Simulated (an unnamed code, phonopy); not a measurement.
```xyz
2
Lattice="0.000 2.417 2.417 2.417 0.000 2.417 2.417 2.417 0.000" Properties=species:S:1:pos:R:3 pbc="T T T" subject="BeS (F-43m) at temperature and pressure" method="DFT RPBE, scalar-relativistic, plane waves, PAW" program="unnamed code and phonopy 4.10.0" settings_of_one_run="cutoff 487.2 eV, 8×8×8 k-mesh, fixed occupations, highest temperature 800 K, 4×4×4 q-mesh" cost="7 runs, 4.3 min in all on 4 threads of Arm Neoverse V2, shared host (the runs of this entry)" notes="The database entry behind the starting cell differs from later determinations by our own check (0.1 to 0.3 % short, probably kX units). The program’s warnings: phonon interpolation lacks quadrupole term and thermal expansion settings." settings_of_these_figures="RPBE, 487.2 eV, k 8×8×8, q 4×4×4, 5 GPa" volume_expansion_coefficient_at_298_k="16.39 1e-6/K" c_p_at_298_k="17.98 J/mol-atom/K" entropy_at_298_k="14.88 J/mol-atom/K" isothermal_bulk_modulus_at_298_k="102.6 GPa" grueneisen_parameter_at_298_k="0.8076" volume_at_298_k="14.28 Å³/atom" principal_linear_expansion_coefficients_at_298_k="5.462, 5.462, 5.462 1e-6/K"
Be    0.000    0.000    0.000
S     1.208    1.208    1.208
```

[Logs are printed without paths, hosts, clocks, repeated set-up lines and the standing remarks that a program may print on its own settings, such as how far it seeks lower states.]

[Hosts, paths, dates, database ids (printed as entryN), source tags and the programs' standing remarks are cut or masked in the printed files.]

[A step with changed settings may run another functional than the one named; its input shows which.]
